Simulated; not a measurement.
# Band gap of HgS (P3_221) from density functionals to GW, part 2 of 2

Wanted: a ladder of band gaps for HgS (P3_221), from density functionals to G0W0.

Density functionals, hybrids and G0W0, plane waves, PAW. Known limits of the many-body steps: finite bands, screening cutoff and k mesh; no spin-orbit coupling in G0W0; d shells not analysed.

So far. Step 10 (G0W0@HSE06, 6×6×2 mesh, 457 empty bands, screening to …): Over all 14 irreducible mesh points the G0W0 gap is 3.156 eV, from k = (0.000, 0.000, -0.500) to k = Γ. The HSE06 gap of this run on the mesh is 2.626 eV. The two states that bound the G0W0 gap lie that far apart at the start, so the correction of the gap is 3.156 − 2.626 = +0.530 eV.

In doubt: masses and optical values from hybrid runs of this build are listed as unsure (step 10), which bears on the screening that GW takes from such a start.

### Step 12. Gap and time by level

Each gap is the least one over the points named; times are wall times on shared hosts, not benchmarks. A G0W0 time includes the run's own self-consistent start. Runs with listed points see these and the mesh alone, so an edge that moves elsewhere is missed. Rows marked * are further runs, not shown as steps, whose inputs differ from the G0W0 step on the same start in the columns given; solver thresholds can differ too.

```tsv
level	mesh	files, cutoff	bands summed, screening	points	gap (eV)	valence top	conduction bottom	least direct gap (eV)	time
LDA	6×6×2	soft_2 PAW, 420 eV	-	mesh and listed points	1.539	(0.000, 0.000, 0.300)	Γ	1.566	1.8 s
PBEsol	6×6×2	soft_2 PAW, 420 eV	-	mesh and listed points	1.614	(0.000, 0.000, 0.300)	Γ	1.641	2.5 s
PBE	6×6×2	soft_2 PAW, 420 eV	-	mesh and path	1.681	(0.000, 0.000, 0.300)	Γ	1.709	3.5 s
PBE+SOC	6×6×2	soft_2 PAW, 420 eV	-	mesh and listed points	1.686	(0.000, 0.000, 0.300)	Γ	1.715	4.1 s
HSE06	6×6×2	soft_2 PAW, 420 eV	-	mesh and listed points	2.606	(0.000, 0.000, 0.300)	Γ	2.631	29 s
PBE0	6×6×2	soft_2 PAW, 420 eV	-	mesh and listed points	3.284	(0.000, 0.000, 0.300)	Γ	3.311	16 s
DDH-PBE0	6×6×2	soft_2 PAW, 420 eV	-	mesh and listed points	2.630	(0.000, 0.000, 0.300)	Γ	2.657	43 s
G0W0@PBE*	6×6×2	soft_2 PAW, 420 eV	200, 57 eV	all 14 irreducible mesh points	2.625	(0.000, 0.000, -0.500)	Γ	2.630	12 s
G0W0@PBE*	6×6×2	soft_2 PAW, 420 eV	496, 114 eV	all 14 irreducible mesh points	2.657	(0.000, 0.000, -0.500)	Γ	2.661	36 s
G0W0@PBE	6×6×2	soft_2 PAW, 420 eV	1024, 190 eV	all 14 irreducible mesh points	2.667	(0.000, 0.000, -0.500)	Γ	2.672	2.2 min
G0W0@HSE06	6×6×2	soft_2 PAW, 420 eV	496, 114 eV	all 14 irreducible mesh points	3.156	(0.000, 0.000, -0.500)	Γ	3.161	1.8 min
G0W0@LDA	6×6×2	soft_2 PAW, 420 eV	496, 114 eV	13 of 14 irreducible mesh points	2.563	(0.000, 0.000, -0.500)	Γ	2.567	24 s
```

### Step 13. Outcome

```
LDA, over mesh and listed points                                  : 1.539 eV
PBEsol, over mesh and listed points                               : 1.614 eV
PBE, over mesh and path                                           : 1.681 eV
PBE+SOC, over mesh and listed points                              : 1.686 eV
HSE06, over mesh and listed points                                : 2.606 eV
PBE0, over mesh and listed points                                 : 3.284 eV
DDH-PBE0, over mesh and listed points                             : 2.630 eV
G0W0@PBE (1024 bands, 6×6×2), over all 14 irreducible mesh points : 2.667 eV
G0W0@HSE06, over all 14 irreducible mesh points                   : 3.156 eV
G0W0@LDA, over 13 of 14 irreducible mesh points                   : 2.563 eV
known limits                                                      : finite bands, screening cutoff and k mesh; no spin-orbit coupling in G0W0; d shells not analysed
```

In words: The rows run from 1.539 eV (LDA) to 3.284 eV (PBE0). They differ in bands and screening cutoff of G0W0 and the points over which the gap was sought as well as in level, so only pairs that share these are like for like. PBEsol against LDA: 1.614 − 1.539 = +0.075 eV, with the same mesh, files and cutoff, and both edges at the same k points. PBE against PBEsol: 1.681 − 1.614 = +0.067 eV, with the same mesh, files and cutoff, and both edges at the same k points. PBE+SOC against PBE: 1.686 − 1.681 = +0.005 eV, with the same mesh, set of files (read in its fully relativistic form for the spin-orbit run) and cutoff, and both edges at the same k points. The spin-orbit run sees mesh and listed points alone, so its gap is an upper bound: the coupling can move an edge off these points, the more so as this crystal has no centre of inversion, and the change over the zone, its sign included where it is small, is not known. HSE06 against PBE: 2.606 − 1.681 = +0.925 eV, with the same mesh, files and cutoff, and both edges at the same k points. PBE0 against HSE06: 3.284 − 2.606 = +0.678 eV, with the same mesh, files and cutoff, and both edges at the same k points. DDH-PBE0 against PBE0: 2.630 − 3.284 = −0.654 eV, with the same mesh, files and cutoff, and both edges at the same k points. G0W0@HSE06 against G0W0@PBE with 496 bands: 3.156 − 2.657 = +0.499 eV, with the same mesh, files and cutoffs, and both edges at the same k points. G0W0@LDA against G0W0@HSE06 with 496 bands: 2.563 − 3.156 = −0.593 eV, with the same mesh, files and cutoffs, and both edges at the same k points. The dielectric-dependent hybrid took 0.151 of exact exchange, against 0.25 in PBE0. G0W0@PBE (1024 bands, 6×6×2) moves the gap of its own start on the mesh by 2.667 − 1.697 = +0.970 eV, between the same two levels. Over mesh and path, PBE puts the valence top at k = (0.000, 0.000, 0.300), where no G0W0 correction was computed. The G0W0 gap over the whole zone is therefore not known from this run; at its settings it can only be equal to or under the 2.667 eV found, and no correction is carried over from another point. For the start itself the gap is 1.681 eV over mesh and path and 1.697 eV on the mesh of the G0W0 run. G0W0@HSE06 moves the gap of its own start on the mesh by 3.156 − 2.626 = +0.530 eV, between the same two levels. Over mesh and listed points, HSE06 puts the valence top at k = (0.000, 0.000, 0.300), where no G0W0 correction was computed. The G0W0 gap over the whole zone is therefore not known from this run; at its settings it can only be equal to or under the 3.156 eV found, and no correction is carried over from another point. For the start itself the gap is 2.606 eV over mesh and listed points and 2.626 eV on the mesh of the G0W0 run. G0W0@LDA moves the gap of its own start on the mesh by 2.563 − 1.554 = +1.009 eV, between the same two levels. Over mesh and listed points, LDA puts the valence top at k = (0.000, 0.000, 0.300), where no G0W0 correction was computed. The G0W0 gap over the whole zone is therefore not known from this run; at its settings it can only be equal to or under the 2.563 eV found, and no correction is carried over from another point. For the start itself the gap is 1.539 eV over mesh and listed points and 1.554 eV on the mesh of the G0W0 run. What spin-orbit coupling does to the G0W0 levels was not computed, so no sum with the G0W0 gap is formed. For G0W0@PBE: from 200 bands and 57 eV to 1024 bands and 190 eV the gap moves by 2.667 − 2.625 = +0.042 eV (rung by rung 2.625, 2.657, 2.667 eV); bands and screening cutoff rise together, so their parts are not told apart. A line in one over the bands through the two highest rungs gives 2.667 + (2.667 − 2.657) × 496 / (1024 − 496) = 2.676 eV, and through the pair below 2.657 + (2.657 − 2.625) × 200 / (496 − 200) = 2.679 eV. The two agree within 0.03 eV and the same two states bound the gap in each rung, so 2.676 eV is taken as an estimate of the limit on this mesh. The other G0W0 rows are shown at one basis each (496 bands), so their distance from the limit is not known here. The G0W0 runs are scalar-relativistic. One-shot GW is known to converge slowly in bands for compounds with shallow d shells. The cell holds Hg; the filling of the d shell and its place against the gap were not analysed here. No pair of G0W0 runs that differ in the mesh alone is shown (6×6×2 is a supercell whose nearest images lie 19 Å apart), so the error from the mesh is not known here. G0W0@PBE runs of this series with other atomic data on the same mesh, not shown as steps, give 2.650 eV (hard PAW, 690 eV, 496 bands, screening to 114 eV; the table's row with the same empty bands and screening cutoff has 2.657 eV); where bands and cutoffs differ too, the part of the files is not isolated.

Measured cost of this study's runs, whether or not they are used above (HgS, 6 atoms, k-mesh 6×6×2), all on 1 × NVIDIA H100 80GB HBM3 (shared by up to 3 runs) with 3 threads of AMD EPYC 7R13 (Zen 3), shared host:

| run | level | cutoff | empty bands | screening cutoff | frequencies | wall time |
| --- | --- | --- | --- | --- | --- | --- |
| SCF and bands | PBE | 420 eV | – | – | – | 3.5 s |
| G0W0 | PBE | 420 eV | 985 | 190 eV | contour deformation | 2.2 min |
| SCF and bands | HSE06 | 420 eV | – | – | – | 29 s |
| SCF and bands | PBE, spin-orbit | 420 eV | – | – | – | 4.1 s |
| G0W0 | PBE | 420 eV | 161 | 57 eV | contour deformation | 12 s |
| G0W0 | PBE | 420 eV | 457 | 114 eV | contour deformation | 36 s |
| G0W0 | HSE06 | 420 eV | 457 | 114 eV | contour deformation | 1.8 min |
| G0W0 | PBE | 690 eV | 457 | 114 eV | contour deformation | 67 s |
| SCF and bands | PBE0 | 420 eV | – | – | – | 16 s |
| SCF and bands | LDA | 420 eV | – | – | – | 1.8 s |
| SCF and bands | PBEsol | 420 eV | – | – | – | 2.5 s |
| G0W0 | LDA | 420 eV | 457 | 114 eV | contour deformation | 24 s |
| SCF and bands | dielectric-dependent PBE0 | 420 eV | – | – | – | 43 s |

[Paths, hosts, dates, memory and timing lines, banners, echoed tables and standing remarks are left out of the program output.]

[Logs are printed without paths, hosts, clocks, repeated set-up lines and the standing remarks that a program may print on its own settings, such as how far it seeks lower states.]

[Runs of the session that timed out or met a known fault of the program may be left out.]

[Cells called generated may have been cut or substituted from an entry of the Crystallography Open Database or the Materials Project.]

[Hosts, paths, dates, database ids (printed as entryN), source tags and the programs' standing remarks are cut or masked in the printed files.]

[Where an RPA ε∞ is given, it is that of the G0W0 mesh and is not shown converged in it. Names of k-points follow the symmetry that the program found, which can be lower than the space group named. Band edges on a path are those of the sampled points; other points can move an edge, and change direct to indirect where valleys lie close.]

[Hybrid gaps are those of their k-mesh and are not shown converged in it.]
